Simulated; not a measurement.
# Levels of theory for the phonons of LiBe (Pm-3m), part 3 of 4

Which level is worth its cost for the vibrations of LiBe (Pm-3m)?

DFT PBEsol, scalar-relativistic, plane waves, PAW (the session's first sound run).

So far, highest frequency on the path or at a solved wavevector (cm⁻¹): step 4 (phonons at this level, cutoff 420 eV, task phonons by linear response, PBEsol, PAW) 560; step 6 (phonons at this level, cutoff 420 eV, task phonons by linear response (run 2), LDA, PAW) 579; step 8 (phonons at this level, cutoff 420 eV, task phonons by linear response (run 3), PBE, PAW) 551.

## (9) Relaxation at the next level, cutoff 420 eV, level PBE+D4, PAW

PBE is the common GGA; it tends to give cells a little large. A dispersion correction is added, which pulls weakly bound parts together and so changes the cell and the soft modes. The cell is relaxed at this level first, starting from the base cell; the level goes from PBEsol, PAW to PBE+D4, PAW. More than one thing changes, so a shift can't be laid on one alone.

This step: DFT PBE+D4, scalar-relativistic, plane waves, PAW.

The input, input.yaml:

```yaml
crystal:
  lattice:
    - [2.8019877479, 0.0, 0.0]
    - [0.0, 2.8019877479, 0.0]
    - [0.0, 0.0, 2.8019877479]
  atoms:
    - { symbol: Li, position: [0.0, 0.0, 0.0] }
    - { symbol: Be, position: [0.5, 0.5, 0.5] }
kpoints:
  mp_grid: { grid: [16, 16, 16] }
hamiltonian:
  xc: pbe
  dispersion: d4
scf:
  occupations: { method: methfessel_paxton, width: 0.2 }
output:
  forces: true
  stress: true
  eigenvalues: true
relax:
  adjacent_minimum: "off"
  f_tol: 0.001
  max_steps: 60
  cell: { stress_tol: 0.01 }
```

Launch:

```sh
$ dft run input.yaml --threads 4 --pin off --max-ram 7168MiB --backend cpu --events-out ev --progress --plain --runs-dir out
```

Numbers of over 12 decimals in the logs are rounded to 6 here.

The program printed:

```text
[...]
Crystal: 2 atoms, lattice volume = 21.999 Å³
Basis set: ecut = 420 eV, 437 PW (Γ), exchange–correlation on 40×40×40 points (8 copies of the dense FFT grid, shifted against one another)
Bands: 7, of which v1, the nominal top of the filled ones, is band 3 counted from 1 (2 counted from 0)
Symmetry: 48 space group operations
[...]
k-points: 165 of 4096
[...]
0.000000       0.000000       0.000090
  P = ⅓ Tr σ = 0.0001 GPa (0.001 kbar)
--- Band table (eV; the first three rows and the last of 165) ---
[...]
--- Relaxed structure (3 steps of the walk, 3 accepted, 1 SCFs on fresh bases) ---
[...]
cell:  # Å, volume = 21.8941 Å³
    - [2.797537, 0, 0]
    - [0, 2.797537, 0]
    - [0, 0, 2.797537]
  atoms:
    - { symbol: Li, position: [0, 0, 0] }
    - { symbol: Be, position: [0.5, 0.5, 0.5] }
[key lines of the parts left out:]
SCF converged after 5 iterations
Free energy (F): -296.845093 eV
Fermi energy:    3.751481 eV
```

The job ended after 2.1 s (4 threads of Arm Neoverse V2, shared host; peak memory 0.32 GiB).

Relaxation path:

```
step  energy less that of the first step (eV)  largest force component (eV/Å)  pressure (GPa)  volume (Å³)
   1                                   0.0000                          0.0000           -0.24        22.00
   2                                  -0.0001                          0.0000           -0.07        21.93
   3                                  -0.0001                          0.0000            0.00        21.89
  4*                                  -0.0001                          0.0000            0.00        21.89
```

Relaxation steps marked * repeat the geometry before them on a plane-wave basis chosen anew for their cell, so energy and pressure can jump there.

Forces are held to the 48 operations that the run works with; a distortion that breaks them can't arise in this run.

```
conventional cell, symmetrised  before  after  change
                         a (Å)   2.802  2.798  -0.2 %
                         b (Å)   2.802  2.798  -0.2 %
                         c (Å)   2.802  2.798  -0.2 %
              volume (Å³/atom)   11.00  10.95  -0.5 %
```

The relaxed structure:

```xyz
2
Lattice="2.7975 0.0000 0.0000 0.0000 2.7975 0.0000 0.0000 0.0000 2.7975" Properties=species:S:1:pos:R:3 pbc="T T T"
Li    0.0000    0.0000    0.0000
Be    1.3988    1.3988    1.3988
```

The volume is 10.95 Å³/atom, -0.5 % against the base level.

## (10) Phonons at this level, cutoff 420 eV, task phonons by linear response (run 4)

Phonons at this level's own cell.

input.yaml, the sections that differ from step 9:

```yaml
crystal:
  lattice:
    - [2.7975365126, 0.0, 0.0]
    - [0.0, 2.7975365126, 0.0]
    - [0.0, 0.0, 2.7975365126]
  atoms:
    - { symbol: Li, position: [0.0, 0.0, 0.0] }
    - { symbol: Be, position: [0.5, 0.5, 0.5] }
output:
  eigenvalues: true
phonons:
  method: dfpt
  qmesh: [2, 2, 2]
  temperatures: { t_max: 1000, t_step: 50 }
  qpath:
    path:
      - [[0.0, 0.0, 0.0], [0.0, 0.5, 0.0], [0.5, 0.5, 0.0], [0.0, 0.0, 0.0], [0.5, 0.5, 0.5], [0.0, 0.5, 0.0]]
      - [[0.5, 0.5, 0.5], [0.5, 0.5, 0.0]]
    npoints: 10
# kpoints, hamiltonian, scf: as in step 9
# relax: removed
```

The program printed:

```text
[...]
Crystal: 2 atoms, lattice volume = 21.894 Å³
Basis set: ecut = 420 eV, 437 PW (Γ), exchange–correlation on 40×40×40 points (8 copies of the dense FFT grid, shifted against one another)
Bands: 7, of which v1, the nominal top of the filled ones, is band 3 counted from 1 (2 counted from 0)
Symmetry: 48 space group operations
k-points: 165 of 4096
[...]
ASR residual per site (eV/Å²): 1.36e-5 8.72e-5
  Γ frequencies (cm⁻¹): 0.00 0.00 0.00 561.60 561.60 561.60
--- Phonons (arbitrary-q DFPT): 4 irreducible q on the 2×2×2 mesh ---
[...]
interpolated dispersion: 62 rows × 6 modes
[...]
[key lines of the parts left out:]
SCF converged after 6 iterations
Free energy (F): -296.845093 eV
Fermi energy:    3.751481 eV
```

Wall time 14 s (4 threads); peak memory 0.52 GiB; 50 s of CPU time.

Patterns of degenerate modes are one choice out of their space. The modes at Γ (shares of kinetic energy by element, %):

| mode | frequency (cm⁻¹) | symmetry | Li % | Be % |
| --- | --- | --- | --- | --- |
| 1 | 0.0 | acoustic | 44 | 56 |
| 2 | 0.0 | acoustic | 44 | 56 |
| 3 | 0.0 | acoustic | 44 | 56 |
| 4 | 561.6 | T1u | 56 | 44 |
| 5 | 561.6 | T1u | 56 | 44 |
| 6 | 561.6 | T1u | 56 | 44 |

The highest optical mode at the zone centre (no LO-TO term) is 561.6 cm⁻¹, +1.4 cm⁻¹ against the base run, at a volume -0.5 % from the base. Acoustic zeros apart, the lowest mode solved is imaginary, 95.9i cm⁻¹, so the energy falls along it.

## (11) Relaxation at the next level, cutoff 500 eV, level r2SCAN+rVV10, PAW

The meta-GGA r2SCAN uses the kinetic energy density and often gives cells nearer experiment than a GGA. The rVV10 kernel adds long-range dispersion to the meta-GGA, which matters where layers or molecules are weakly bound. The cell is relaxed at this level first, starting from the base cell; the level goes from PBEsol, PAW to r2SCAN+rVV10, PAW, with a cutoff of 500 eV. More than one thing changes, so a shift can't be laid on one alone.

This step: DFT r2SCAN+rVV10, scalar-relativistic, plane waves, PAW.

The input, input.yaml:

```yaml
crystal:
  lattice:
    - [2.8019877479, 0.0, 0.0]
    - [0.0, 2.8019877479, 0.0]
    - [0.0, 0.0, 2.8019877479]
  atoms:
    - { symbol: Li, position: [0.0, 0.0, 0.0] }
    - { symbol: Be, position: [0.5, 0.5, 0.5] }
kpoints:
  mp_grid: { grid: [16, 16, 16] }
hamiltonian:
  xc: r2scan
  dispersion: rvv10
scf:
  occupations: { method: methfessel_paxton, width: 0.2 }
output:
  forces: true
  stress: true
  eigenvalues: true
relax:
  adjacent_minimum: "off"
  f_tol: 0.001
  max_steps: 60
  cell: { stress_tol: 0.01 }
```

The program printed:

```text
[...]
Crystal: 2 atoms, lattice volume = 21.999 Å³
Basis set: ecut = 500 eV, 587 PW (Γ), exchange–correlation on 96×96×96 points (64 copies of the dense FFT grid, shifted against one another)
Bands: 7, of which v1, the nominal top of the filled ones, is band 3 counted from 1 (2 counted from 0)
Symmetry: 48 space group operations
[...]
k-points: 165 of 4096
[...]
-0.000000      -0.000000       0.006429
  P = ⅓ Tr σ = 0.0064 GPa (0.064 kbar)
--- Band table (eV; the first three rows and the last of 165) ---
[...]
--- Relaxed structure (3 steps of the walk, 3 accepted, 1 SCFs on fresh bases) ---
[...]
cell:  # Å, volume = 22.4376 Å³
    - [2.820496, 0, 0]
    - [0, 2.820496, 0]
    - [0, 0, 2.820496]
  atoms:
    - { symbol: Li, position: [0, 0, 0] }
    - { symbol: Be, position: [0.5, 0.5, 0.5] }
[key lines of the parts left out:]
SCF converged after 5 iterations
Free energy (F): -297.515384 eV
Fermi energy:    3.644980 eV
```

Elapsed: 4.7 s, on 4 threads; peak memory 0.41 GiB; 17 s of CPU time.

The steps of the relaxation:

```
step  energy less that of the first step (eV)  largest force component (eV/Å)  pressure (GPa)  volume (Å³)
   1                                   0.0000                          0.0000            1.01        22.00
   2                                  -0.0012                          0.0000            0.29        22.31
   3                                  -0.0013                          0.0000            0.01        22.44
  4*                                  -0.0014                          0.0000            0.01        22.44
```

Relaxation steps marked * repeat the geometry before them on a plane-wave basis chosen anew for their cell, so energy and pressure can jump there.

The run keeps the 48 symmetry operations that it works with, so distortions that break them were not tested.

```
conventional cell, symmetrised  before  after  change
                         a (Å)   2.802  2.820  +0.7 %
                         b (Å)   2.802  2.820  +0.7 %
                         c (Å)   2.802  2.820  +0.7 %
              volume (Å³/atom)   11.00  11.22  +2.0 %
```

The relaxed structure:

```cif
data_structure
_symmetry_space_group_name_H-M 'P 1'
_symmetry_Int_Tables_number 1
_cell_length_a 2.8205
_cell_length_b 2.8205
_cell_length_c 2.8205
_cell_angle_alpha 90.000
_cell_angle_beta 90.000
_cell_angle_gamma 90.000
_cell_volume 22.44
loop_
_atom_site_label
_atom_site_type_symbol
_atom_site_fract_x
_atom_site_fract_y
_atom_site_fract_z
_atom_site_occupancy
Li1 Li 0.00000 0.00000 0.00000 1
Be2 Be 0.50000 0.50000 0.50000 1
```

The volume is 11.22 Å³/atom, +2.0 % against the base level.

The cell grew by 2.0 % in volume.

## (12) Phonons at this level, cutoff 500 eV, task phonons by finite displacements

Phonons at this level's own cell. They come from finite displacements.

input.yaml, the sections that differ from step 11:

```yaml
crystal:
  lattice:
    - [2.82049594, 0.0, 0.0]
    - [0.0, 2.82049594, 0.0]
    - [0.0, 0.0, 2.82049594]
  atoms:
    - { symbol: Li, position: [0.0, 0.0, 0.0] }
    - { symbol: Be, position: [0.5, 0.5, 0.5] }
output:
  eigenvalues: true
phonons:
  method: fd
  qmesh: [2, 2, 2]
  temperatures: { t_max: 1000, t_step: 50 }
  qpath:
    path:
      - [[0.0, 0.0, 0.0], [0.0, 0.5, 0.0], [0.5, 0.5, 0.0], [0.0, 0.0, 0.0], [0.5, 0.5, 0.5], [0.0, 0.5, 0.0]]
      - [[0.5, 0.5, 0.5], [0.5, 0.5, 0.0]]
    npoints: 10
# kpoints, hamiltonian, scf: as in step 11
# relax: removed
```

The program printed:

```text
[...]
Crystal: 4 atoms, lattice volume = 44.875 Å³
Basis set: ecut = 500 eV, 1173 PW (Γ), exchange–correlation on 192×192×384 points (512 copies of the dense FFT grid, shifted against one another)
Bands: 9, of which v1, the nominal top of the filled ones, is band 5 counted from 1 (4 counted from 0)
Symmetry: 32 space group operations
k-points: 225 of 2048
[...]
rVV10 density: all electrons in the spheres
[...]
symmetry images taken by strict's conditions (phonons.symmetry_images: auto; settled by no image being taken that strict refuses)
[...]
q = [0.0000, 0.0000, 0.0000] (star 1, supercell 1; hermiticity 0.00e0, symmetrization 2.11e-8): -0.00 0.00 0.00 563.85 563.85 563.85
[...]
joined force constants: q→R imaginary residual 2.16e-17
[...]
[key lines of the parts left out:]
SCF converged after 2 iterations
Free energy (F): -595.030771 eV
Fermi energy:    3.644980 eV
```

Run time: 2 min. Hardware: 4 threads; peak memory 2.3 GiB; 7.8 min of CPU time.

The highest optical mode at the zone centre (no LO-TO term) is 563.9 cm⁻¹, +3.6 cm⁻¹ against the base run, at a volume +2.0 % from the base. Acoustic zeros apart, the lowest mode solved is imaginary, 94.4i cm⁻¹, so the energy falls along it.

## (13) Relaxation at the next level, cutoff 1170 eV, level PBE, JTH PAW

PBE is the common GGA; it tends to give cells a little large. PAW datasets of another library (JTH) are used. The cell is relaxed at this level first, starting from the base cell; the level goes from PBEsol, PAW to PBE, JTH PAW, with a cutoff of 1170 eV. More than one thing changes, so a shift can't be laid on one alone.

This step: DFT PBE, scalar-relativistic, plane waves, JTH PAW.

The input, input.yaml:

```yaml
crystal:
  lattice:
    - [2.8019877479, 0.0, 0.0]
    - [0.0, 2.8019877479, 0.0]
    - [0.0, 0.0, 2.8019877479]
  atoms:
    - { symbol: Li, position: [0.0, 0.0, 0.0] }
    - { symbol: Be, position: [0.5, 0.5, 0.5] }
kpoints:
  mp_grid: { grid: [16, 16, 16] }
hamiltonian:
  xc: pbe
  pseudopotentials: { kind: paw, source: jth }
scf:
  occupations: { method: methfessel_paxton, width: 0.2 }
output:
  forces: true
  stress: true
  eigenvalues: true
relax:
  adjacent_minimum: "off"
  f_tol: 0.001
  max_steps: 60
  cell: { stress_tol: 0.01 }
```

The program printed:

```text
[...]
0.000000      -0.000000       0.003836
  P = ⅓ Tr σ = 0.0038 GPa (0.038 kbar)
--- Band table (eV; the first three rows and the last of 165) ---
[...]
--- Relaxed structure (3 steps of the walk, 3 accepted, 1 SCFs on fresh bases) ---
[...]
cell:  # Å, volume = 22.3261 Å³
    - [2.815815, 0, 0]
    - [0, 2.815815, 0]
    - [0, 0.0, 2.815815]
  atoms:
    - { symbol: Li, position: [0, 0, 0] }
    - { symbol: Be, position: [0.500000, 0.500000, 0.500000] }
[key lines of the parts left out:]
SCF converged after 4 iterations
Free energy (F): -605.866650 eV
Fermi energy:    4.037383 eV
```

Wall time 5.5 s (4 threads); peak memory 0.49 GiB.

The volume is 11.16 Å³/atom, +1.5 % against the base level.

## (14) Phonons at this level, cutoff 1170 eV, task phonons by linear response

Phonons at this level's own cell.

input.yaml, the sections that differ from step 13:

```yaml
crystal:
  lattice:
    - [2.8158153459, 0.0, 0.0]
    - [0.0, 2.8158153459, 0.0]
    - [0.0, 0.0, 2.8158153459]
  atoms:
    - { symbol: Li, position: [0.0, 0.0, 0.0] }
    - { symbol: Be, position: [0.5, 0.5, 0.5] }
output:
  eigenvalues: true
phonons:
  method: dfpt
  qmesh: [2, 2, 2]
  temperatures: { t_max: 1000, t_step: 50 }
  qpath:
    path:
      - [[0.0, 0.0, 0.0], [0.0, 0.5, 0.0], [0.5, 0.5, 0.0], [0.0, 0.0, 0.0], [0.5, 0.5, 0.5], [0.0, 0.5, 0.0]]
      - [[0.5, 0.5, 0.5], [0.5, 0.5, 0.0]]
    npoints: 10
# kpoints, hamiltonian, scf: as in step 13
# relax: removed
```

The program printed:

```text
[...]
Crystal: 2 atoms, lattice volume = 22.326 Å³
Basis set: ecut = 1170 eV, 2007 PW (Γ), exchange–correlation on 80×80×80 points (8 copies of the dense FFT grid, shifted against one another)
Bands: 8, of which v1, the nominal top of the filled ones, is band 4 counted from 1 (3 counted from 0)
Symmetry: 48 space group operations
k-points: 165 of 4096
[...]
Entropy (-TS):   0.002366 eV (1.183 meV/atom)
Fermi energy:    4.037383 eV
[...]
--- Band table (eV; the first three rows and the last of 165) ---
[...]
ASR residual: 6.073e-6 → 0.000e0 eV/Å²; symmetrization residual: 2.276e-6 eV/Å²
  ASR residual per site (eV/Å²): 4.74e-6 6.07e-6
  Γ frequencies (cm⁻¹): 0.00 0.00 0.00 550.94 550.94 550.94
--- Phonons (arbitrary-q DFPT): 4 irreducible q on the 2×2×2 mesh ---
[...]
interpolated dispersion: 62 rows × 6 modes
[...]
[key lines of the parts left out:]
SCF converged after 7 iterations
Free energy (F): -605.866650 eV
```

It took 55 s on 4 threads; peak memory 1.3 GiB.

The highest optical mode at the zone centre (no LO-TO term) is 550.9 cm⁻¹, -9.3 cm⁻¹ against the base run, at a volume +1.5 % from the base. Acoustic zeros apart, the lowest mode solved is imaginary, 104.5i cm⁻¹, so the energy falls along it.

## (15) Comparing the runs

Times are for 4 threads of Arm Neoverse V2, shared host. The runs compared:

```
no.              level  highest optical mode at the zone centre (no LO-TO term) (cm⁻¹)  volume per atom (Å³)   time  memory (GiB)
  1        PBEsol, PAW                                                           560.2                 11.00   11 s          0.52
  2           LDA, PAW                                                           579.4                 10.48   10 s          0.49
  3           PBE, PAW                                                           551.4                 11.15   11 s          0.52
  4        PBE+D4, PAW                                                           561.6                 10.95   14 s          0.52
  5  r2SCAN+rVV10, PAW                                                           563.9                 11.22  2 min           2.3
  6       PBE, JTH PAW                                                           550.9                 11.16   55 s           1.3
```

(Continued in part 4 of 4.)

[Logs are printed without paths, hosts, clocks, repeated set-up lines and the standing remarks that a program may print on its own settings, such as how far it seeks lower states.]

[Hosts, paths, dates, database ids (printed as entryN), source tags and the programs' standing remarks are cut or masked in the printed files.]
